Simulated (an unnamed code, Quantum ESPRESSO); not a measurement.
# Quantum ESPRESSO and the unnamed code on the carriers of MgS, part 2 of 5

Wanted: the same band-edge quantities of MgS from two programs at one cell.

Quantum ESPRESSO 7.5 and the unnamed code; DFT LDA, scalar-relativistic, plane waves, GBRV ultrasoft pseudopotentials (the session's first sound run).

So far. Step 2 (Ground state, Quantum ESPRESSO): At this level the gap is 3.35 eV on the k-mesh of the self-consistent run, which can miss the band edges.

### 3. Bands over the whole zone, Quantum ESPRESSO

Transport needs the bands over the whole zone. They are solved at fixed density on 18×18×10 points, with empty bands.

nscf.in reads:

```
 &control
  verbosity = 'high'
    calculation='nscf',
    prefix='x',
    outdir='./tmp',
    pseudo_dir='./pseudo',
 /
 &system
  nbnd = 26
    ibrav=0,
    nat=4,
    ntyp=2,
    ecutwfc=45.0,
    ecutrho=270.0,
    occupations='fixed',
 /
 &electrons
  diago_full_acc = .true.
  diago_thr_init = 1.0d-9
    conv_thr=1.0d-12,
    mixing_beta=0.7,
    electron_maxstep=100,
 /
ATOMIC_SPECIES
 Mg     24.3050  Mg.upf
 S      32.0600  S.upf
CELL_PARAMETERS angstrom
     3.984064570    0.000000000    0.000000000
    -1.992032285    3.450301127    0.000000000
     0.000000000    0.000000000    6.356290860
ATOMIC_POSITIONS crystal
 Mg     0.666666667   0.333333333   0.496539184
 Mg     0.333333333   0.666666667   0.996539184
 S      0.333333333   0.666666667   0.378459815
 S      0.666666667   0.333333333   0.878459816
K_POINTS automatic
 18 18 10 0 0 0
```

Started as:

```console
$ OMP_NUM_THREADS=1 mpirun -n 4 pw.x -nk 4 -in nscf.in > nscf.out
```

The log of the run:

```text
[banner, memory and clock lines left out]
Program PWSCF v.7.5

     Atomic positions and unit cell read from directory:
     ./tmp/x.save/

     Message from routine setup:
     using ibrav=0 with symmetry is DISCOURAGED, use correct ibrav instead

     G-vector sticks info

     bravais-lattice index     =            0
     lattice parameter (alat)  =       7.5288  a.u.
     unit-cell volume          =     589.6356 (a.u.)^3
     number of atoms/cell      =            4
     number of atomic types    =            2
     number of electrons       =        32.00
     number of Kohn-Sham states=           26
     kinetic-energy cutoff     =      45.0000  Ry
     charge density cutoff     =     270.0000  Ry
     Exchange-correlation=  SLA  PZ   NOGX NOGC
                           (   1   1   0   0   0   0   0)

     celldm(1)=   7.528791  celldm(2)=   0.000000  celldm(3)=   0.000000
     celldm(4)=   0.000000  celldm(5)=   0.000000  celldm(6)=   0.000000

     crystal axes: (cart. coord. in units of alat)
               a(1) = (   1.000000   0.000000   0.000000 )
               a(2) = (  -0.500000   0.866025   0.000000 )
               a(3) = (   0.000000   0.000000   1.595429 )

     reciprocal axes: (cart. coord. in units 2 pi/alat)
               b(1) = (  1.000000  0.577350 -0.000000 )
               b(2) = (  0.000000  1.154701  0.000000 )
               b(3) = (  0.000000 -0.000000  0.626791 )

     PseudoPot. # 1 for Mg read from file:
     ./pseudo/Mg.upf
     Pseudo is Ultrasoft, Zval = 10.0
     Using radial grid of  821 points,  7 beta functions with:
                l(1) =   0
                l(2) =   0
                l(3) =   0
                l(4) =   1
                l(5) =   1
                l(6) =   2
                l(7) =   2
     Q(r) pseudized with  8 coefficients,  rinner =    1.200   1.200   1.200
                                                       1.200   1.200

     PseudoPot. # 2 for S  read from file:
     ./pseudo/S.upf
     Pseudo is Ultrasoft + core correction, Zval =  6.0
     Using radial grid of  907 points,  6 beta functions with:
                l(1) =   0
                l(2) =   0
                l(3) =   1
                l(4) =   1
                l(5) =   2
                l(6) =   2
     Q(r) pseudized with  8 coefficients,  rinner =    1.300   1.300   1.300
                                                       1.300   1.300

     atomic species   valence    mass     pseudopotential
     Mg               10.00    24.30500     Mg( 1.00)
     S                 6.00    32.06000     S ( 1.00)

     12 Sym. Ops. (no inversion) found ( 6 have fractional translation)

   Cartesian axes

     site n.     atom                  positions (alat units)
         1        Mg     tau(   1) = (   0.5000000   0.2886751   0.7921929  )
         2        Mg     tau(   2) = (  -0.0000000   0.5773503   1.5899072  )
         3        S      tau(   3) = (  -0.0000000   0.5773503   0.6038056  )
         4        S      tau(   4) = (   0.5000000   0.2886751   1.4015200  )

   Crystallographic axes

     site n.     atom                  positions (cryst. coord.)
         1        Mg     tau(   1) = (  0.6666667  0.3333333  0.4965392  )
         2        Mg     tau(   2) = (  0.3333333  0.6666667  0.9965392  )
         3        S      tau(   3) = (  0.3333333  0.6666667  0.3784598  )
         4        S      tau(   4) = (  0.6666667  0.3333333  0.8784598  )

     number of k points=   222
                       cart. coord. in units 2pi/alat
        k(    1) = (   0.0000000   0.0000000   0.0000000), wk =   0.0006173
        k(    2) = (   0.0000000   0.0000000   0.0626791), wk =   0.0012346
        k(    3) = (   0.0000000   0.0000000   0.1253582), wk =   0.0012346
        k(    4) = (   0.0000000   0.0000000   0.1880372), wk =   0.0012346
        k(    5) = (   0.0000000   0.0000000   0.2507163), wk =   0.0012346
        k(    6) = (   0.0000000   0.0000000  -0.3133954), wk =   0.0006173
        [...]

                       cryst. coord.
        k(    1) = (   0.0000000   0.0000000   0.0000000), wk =   0.0006173
        k(    2) = (   0.0000000   0.0000000   0.1000000), wk =   0.0012346
        k(    3) = (   0.0000000   0.0000000   0.2000000), wk =   0.0012346
        k(    4) = (   0.0000000   0.0000000   0.3000000), wk =   0.0012346
        k(    5) = (   0.0000000   0.0000000   0.4000000), wk =   0.0012346
        k(    6) = (   0.0000000   0.0000000  -0.5000000), wk =   0.0006173
        [...]

     Dense  grid:    44151 G-vectors     FFT dimensions: (  40,  40,  64)

     Smooth grid:    24045 G-vectors     FFT dimensions: (  36,  36,  54)

     The potential is recalculated from file :
     ./tmp/x.save/charge-density

     Starting wfcs are   18 randomized atomic wfcs +    8 random wfcs

     Band Structure Calculation
     Davidson diagonalization with overlap

     Computing kpt #:     1  of    56 on this pool

     Computing kpt #:     2  of    56 on this pool

     Computing kpt #:     3  of    56 on this pool

     Computing kpt #:     4  of    56 on this pool

     Computing kpt #:     5  of    56 on this pool

     Computing kpt #:     6  of    56 on this pool

     Computing kpt #:     7  of    56 on this pool

     Computing kpt #:     8  of    56 on this pool

     Computing kpt #:     9  of    56 on this pool

     Computing kpt #:    10  of    56 on this pool

     Computing kpt #:    11  of    56 on this pool

     Computing kpt #:    12  of    56 on this pool

     Computing kpt #:    13  of    56 on this pool

     Computing kpt #:    14  of    56 on this pool

     Computing kpt #:    15  of    56 on this pool

     Computing kpt #:    16  of    56 on this pool

[...]
Computing kpt #:    49  of    56 on this pool

     Computing kpt #:    50  of    56 on this pool

     Computing kpt #:    51  of    56 on this pool

     Computing kpt #:    52  of    56 on this pool

     Computing kpt #:    53  of    56 on this pool

     Computing kpt #:    54  of    56 on this pool

     Computing kpt #:    55  of    56 on this pool

     Computing kpt #:    56  of    56 on this pool

     ethr =  1.00E-09,  avg # of iterations = 41.1

     End of band structure calculation

          k = 0.0000 0.0000 0.0000 (  2941 PWs)   bands (ev):

   -69.8542 -69.8540 -37.2977 -37.2942 -37.2929 -37.2929 -37.2922 -37.2922
    -8.2787  -7.4652  -0.1944   2.6467   2.6467   3.0877   3.0877   3.2325
     6.5810   7.7964  10.5917  10.5917  11.3455  11.6515  11.6515  12.3298
    12.4076  12.4076

          k = 0.0000 0.0000 0.0627 (  2971 PWs)   bands (ev):

   -69.8542 -69.8541 -37.2976 -37.2943 -37.2929 -37.2929 -37.2923 -37.2923
    -8.2618  -7.4891  -0.1309   2.6567   2.6567   3.0762   3.0762   3.0843
     6.7253   7.8238  10.5762  10.5762  11.2639  11.5726  11.5726  12.2057
    12.5215  12.5215

          k = 0.0000 0.0000 0.1254 (  2978 PWs)   bands (ev):

   -69.8542 -69.8541 -37.2974 -37.2946 -37.2928 -37.2928 -37.2923 -37.2923
    -8.2121  -7.5571   0.0548   2.6862   2.6862   2.7082   3.0428   3.0428
     7.0817   7.8998  10.5515  10.5515  11.0603  11.3775  11.3775  11.8835
    12.8383  12.8383

          k = 0.0000 0.0000 0.1880 (  2954 PWs)   bands (ev):

   -69.8541 -69.8541 -37.2970 -37.2950 -37.2927 -37.2927 -37.2924 -37.2924
    -8.1327  -7.6588   0.3503   2.2204   2.7326   2.7326   2.9916   2.9916
     7.5076   8.0029  10.5562  10.5562  10.8336  11.1406  11.1406  11.4658
    13.3091  13.3091

     [... levels at further points cut ...]
          k = 0.3333 0.5774-0.3134 (  3024 PWs)   bands (ev):

   -69.8540 -69.8540 -37.2964 -37.2964 -37.2940 -37.2940 -37.2939 -37.2939
    -7.3273  -7.3273   0.2747   0.2747   1.0991   1.0991   2.6867   2.6867
     8.8814   8.8814   9.4472   9.4472  11.6430  11.6430  12.4031  12.4031
    13.9309  13.9309

     highest occupied, lowest unoccupied level (ev):     3.2325    6.5810

     XML data file, pseudopotentials, collected wavefunctions
```

Numbers from this step:

- gap on the band mesh: 3.349 eV

### 4. Effective masses, Quantum ESPRESSO

The curvature is taken from levels at small steps around each extremum, in 13 directions and at two step lengths.

bands.in, as its differences from nscf.in of step 3:

```diff
@@ -2,3 +2,3 @@
   verbosity = 'high'
-    calculation='nscf',
+    calculation='bands',
     prefix='x',
@@ -35,3 +35,12 @@
  S      0.666666667   0.333333333   0.878459816
-K_POINTS automatic
- 18 18 10 0 0 0
+K_POINTS crystal
+ 159
+   0.000000000  0.000000000  0.000000000 1
+   0.005072669 -0.002536334  0.000000000 1
+   0.000000000  0.004393060  0.000000000 1
+   0.000000000  0.000000000  0.008093081 1
+   0.003586918  0.001312903  0.000000000 1
+   0.003586918 -0.004899822  0.000000000 1
+   0.003586918 -0.001793459  0.005722672 1
+   0.003586918 -0.001793459 -0.005722672 1
+      [... 151 more points cut here ...]
```

Started as:

```console
$ OMP_NUM_THREADS=1 mpirun -n 4 pw.x -nk 4 -in bands.in > bands.out
```

The log of the run:

```text
[banner, memory and clock lines left out]
Program PWSCF v.7.5

     Atomic positions and unit cell read from directory:
     ./tmp/x.save/

     Message from routine setup:
     using ibrav=0 with symmetry is DISCOURAGED, use correct ibrav instead

     G-vector sticks info

     bravais-lattice index     =            0
     lattice parameter (alat)  =       7.5288  a.u.
     unit-cell volume          =     589.6356 (a.u.)^3
     number of atoms/cell      =            4
     number of atomic types    =            2
     number of electrons       =        32.00
     number of Kohn-Sham states=           26
     kinetic-energy cutoff     =      45.0000  Ry
     charge density cutoff     =     270.0000  Ry
     Exchange-correlation=  SLA  PZ   NOGX NOGC
                           (   1   1   0   0   0   0   0)

     celldm(1)=   7.528791  celldm(2)=   0.000000  celldm(3)=   0.000000
     celldm(4)=   0.000000  celldm(5)=   0.000000  celldm(6)=   0.000000

     crystal axes: (cart. coord. in units of alat)
               a(1) = (   1.000000   0.000000   0.000000 )
               a(2) = (  -0.500000   0.866025   0.000000 )
               a(3) = (   0.000000   0.000000   1.595429 )

     reciprocal axes: (cart. coord. in units 2 pi/alat)
               b(1) = (  1.000000  0.577350 -0.000000 )
               b(2) = (  0.000000  1.154701  0.000000 )
               b(3) = (  0.000000 -0.000000  0.626791 )

     PseudoPot. # 1 for Mg read from file:
     ./pseudo/Mg.upf
     Pseudo is Ultrasoft, Zval = 10.0
     Using radial grid of  821 points,  7 beta functions with:
                l(1) =   0
                l(2) =   0
                l(3) =   0
                l(4) =   1
                l(5) =   1
                l(6) =   2
                l(7) =   2
     Q(r) pseudized with  8 coefficients,  rinner =    1.200   1.200   1.200
                                                       1.200   1.200

     PseudoPot. # 2 for S  read from file:
     ./pseudo/S.upf
     Pseudo is Ultrasoft + core correction, Zval =  6.0
     Using radial grid of  907 points,  6 beta functions with:
                l(1) =   0
                l(2) =   0
                l(3) =   1
                l(4) =   1
                l(5) =   2
                l(6) =   2
     Q(r) pseudized with  8 coefficients,  rinner =    1.300   1.300   1.300
                                                       1.300   1.300

     atomic species   valence    mass     pseudopotential
     Mg               10.00    24.30500     Mg( 1.00)
     S                 6.00    32.06000     S ( 1.00)

     12 Sym. Ops. (no inversion) found ( 6 have fractional translation)

   Cartesian axes

     site n.     atom                  positions (alat units)
         1        Mg     tau(   1) = (   0.5000000   0.2886751   0.7921929  )
         2        Mg     tau(   2) = (  -0.0000000   0.5773503   1.5899072  )
         3        S      tau(   3) = (  -0.0000000   0.5773503   0.6038056  )
         4        S      tau(   4) = (   0.5000000   0.2886751   1.4015200  )

   Crystallographic axes

     site n.     atom                  positions (cryst. coord.)
         1        Mg     tau(   1) = (  0.6666667  0.3333333  0.4965392  )
         2        Mg     tau(   2) = (  0.3333333  0.6666667  0.9965392  )
         3        S      tau(   3) = (  0.3333333  0.6666667  0.3784598  )
         4        S      tau(   4) = (  0.6666667  0.3333333  0.8784598  )

     number of k points=   159
                       cart. coord. in units 2pi/alat
        k(    1) = (   0.0000000   0.0000000   0.0000000), wk =   0.0125786
        k(    2) = (   0.0050727   0.0000000   0.0000000), wk =   0.0125786
        k(    3) = (   0.0000000   0.0050727   0.0000000), wk =   0.0125786
        k(    4) = (   0.0000000   0.0000000   0.0050727), wk =   0.0125786
        k(    5) = (   0.0035869   0.0035869   0.0000000), wk =   0.0125786
        k(    6) = (   0.0035869  -0.0035869   0.0000000), wk =   0.0125786
        [...]

                       cryst. coord.
        k(    1) = (   0.0000000   0.0000000   0.0000000), wk =   0.0125786
        k(    2) = (   0.0050727  -0.0025363   0.0000000), wk =   0.0125786
        k(    3) = (   0.0000000   0.0043931   0.0000000), wk =   0.0125786
        k(    4) = (   0.0000000   0.0000000   0.0080931), wk =   0.0125786
        k(    5) = (   0.0035869   0.0013129   0.0000000), wk =   0.0125786
        k(    6) = (   0.0035869  -0.0048998   0.0000000), wk =   0.0125786
        [...]

     Dense  grid:    44151 G-vectors     FFT dimensions: (  40,  40,  64)

     Smooth grid:    24045 G-vectors     FFT dimensions: (  36,  36,  54)

     The potential is recalculated from file :
     ./tmp/x.save/charge-density

     Starting wfcs are   18 randomized atomic wfcs +    8 random wfcs

     Band Structure Calculation
     Davidson diagonalization with overlap

     Computing kpt #:     1  of    40 on this pool

     Computing kpt #:     2  of    40 on this pool

     Computing kpt #:     3  of    40 on this pool

     Computing kpt #:     4  of    40 on this pool

     Computing kpt #:     5  of    40 on this pool

     Computing kpt #:     6  of    40 on this pool

     Computing kpt #:     7  of    40 on this pool

     Computing kpt #:     8  of    40 on this pool

     Computing kpt #:     9  of    40 on this pool

     Computing kpt #:    10  of    40 on this pool

     Computing kpt #:    11  of    40 on this pool

     Computing kpt #:    12  of    40 on this pool

     Computing kpt #:    13  of    40 on this pool

     Computing kpt #:    14  of    40 on this pool

     Computing kpt #:    15  of    40 on this pool

     Computing kpt #:    16  of    40 on this pool

[...]
Computing kpt #:    33  of    40 on this pool

     Computing kpt #:    34  of    40 on this pool

     Computing kpt #:    35  of    40 on this pool

     Computing kpt #:    36  of    40 on this pool

     Computing kpt #:    37  of    40 on this pool

     Computing kpt #:    38  of    40 on this pool

     Computing kpt #:    39  of    40 on this pool

     Computing kpt #:    40  of    40 on this pool

     ethr =  1.00E-09,  avg # of iterations = 44.5

     End of band structure calculation

          k = 0.0000 0.0000 0.0000 (  2941 PWs)   bands (ev):

   -69.8542 -69.8540 -37.2977 -37.2942 -37.2929 -37.2929 -37.2922 -37.2922
    -8.2787  -7.4652  -0.1944   2.6467   2.6467   3.0877   3.0877   3.2325
     6.5810   7.7964  10.5917  10.5917  11.3455  11.6515  11.6515  12.3298
    12.4076  12.4076

          k = 0.0051 0.0000 0.0000 (  2953 PWs)   bands (ev):

   -69.8542 -69.8540 -37.2977 -37.2942 -37.2929 -37.2929 -37.2922 -37.2922
    -8.2786  -7.4651  -0.1942   2.6459   2.6465   3.0869   3.0877   3.2324
     6.5820   7.7972  10.5909  10.5922  11.3459  11.6506  11.6520  12.3290
    12.4060  12.4069

          k = 0.0000 0.0051 0.0000 (  2949 PWs)   bands (ev):

   -69.8542 -69.8540 -37.2977 -37.2942 -37.2929 -37.2929 -37.2922 -37.2922
    -8.2786  -7.4651  -0.1942   2.6459   2.6465   3.0869   3.0877   3.2324
     6.5820   7.7972  10.5909  10.5922  11.3459  11.6506  11.6520  12.3290
    12.4060  12.4069

          k = 0.0000 0.0000 0.0051 (  2953 PWs)   bands (ev):

   -69.8542 -69.8540 -37.2977 -37.2942 -37.2929 -37.2929 -37.2922 -37.2922
    -8.2785  -7.4653  -0.1940   2.6467   2.6467   3.0876   3.0876   3.2315
     6.5820   7.7966  10.5916  10.5916  11.3449  11.6509  11.6509  12.3290
    12.4083  12.4083

     [... levels at further points cut ...]
          k = 0.0110-0.0110-0.0110 (  2953 PWs)   bands (ev):

   -69.8542 -69.8540 -37.2977 -37.2942 -37.2929 -37.2929 -37.2922 -37.2922
    -8.2771  -7.4654  -0.1909   2.6403   2.6452   3.0794   3.0870   3.2272
     6.5947   7.8048  10.5832  10.5955  11.3470  11.6410  11.6533  12.3181
    12.3974  12.4053

     XML data file, pseudopotentials, collected wavefunctions
```

This step gave:

```
gap                             : 3.349 eV
least direct gap at the extrema : 3.349 eV
```

Principal masses from central differences at 0.008 and 0.03 1/Å; none where several bands meet, where no mass tensor could be fitted or where the gap at the point is too small for a parabola; 0.04 and 0.08 1/Å away from Γ, extrapolated to zero step, since the plane-wave count jumps with k. Band extrema:

```
      band          point  k1   k2      k3  valleys in the zone  degeneracy  E - E_VBM (eV)  direct gap there (eV)  m1 (m_e)  m2 (m_e)  m3 (m_e)  DOS mass of one valley (m_e)  conductivity mass (m_e)  non-parabolicity (1/eV)
conduction              Γ   0    0       0                    1           1           3.349                  3.349     0.244     0.253     0.253                          0.25                     0.25                        -
conduction  (0,-0.5,0.34)   0  0.5  0.3412                    6           1           4.222                  4.905     0.353      0.39     0.971                         0.511                    0.467                        -
   valence              Γ   0    0       0                    1           1               0                  3.349      0.24      3.46      3.46                          1.42                    0.632                        -
```

Cartesian directions of the cell. Directional masses, by row:

```
      band          point  branch from the edge  offset from the edge (eV)  m along 100 (m_e)  m along 010 (m_e)  m along 001 (m_e)  m along 110 (m_e)  m along 101 (m_e)  m along 011 (m_e)  m along 111 (m_e)
conduction              Γ                     1                          0              0.253              0.253              0.244              0.253              0.248              0.248               0.25
conduction  (0,-0.5,0.34)                     1                          0               0.39              0.971              0.353              0.556              0.371              0.518              0.467
   valence              Γ                     1                          0               3.26               3.26              0.239               3.26              0.446              0.446              0.647
```

The refined gap is 3.349 eV, within a few meV of the value on the ground-state mesh.

[end of part 2 of 5]

[Launcher and loader lines and one remark on files are left out of these logs.]

[Logs are printed without paths, hosts, clocks, repeated set-up lines and the standing remarks that a program may print on its own settings, such as how far it seeks lower states.]

[Hosts, paths, dates, database ids (printed as entryN), source tags and the programs' standing remarks are cut or masked in the printed files.]
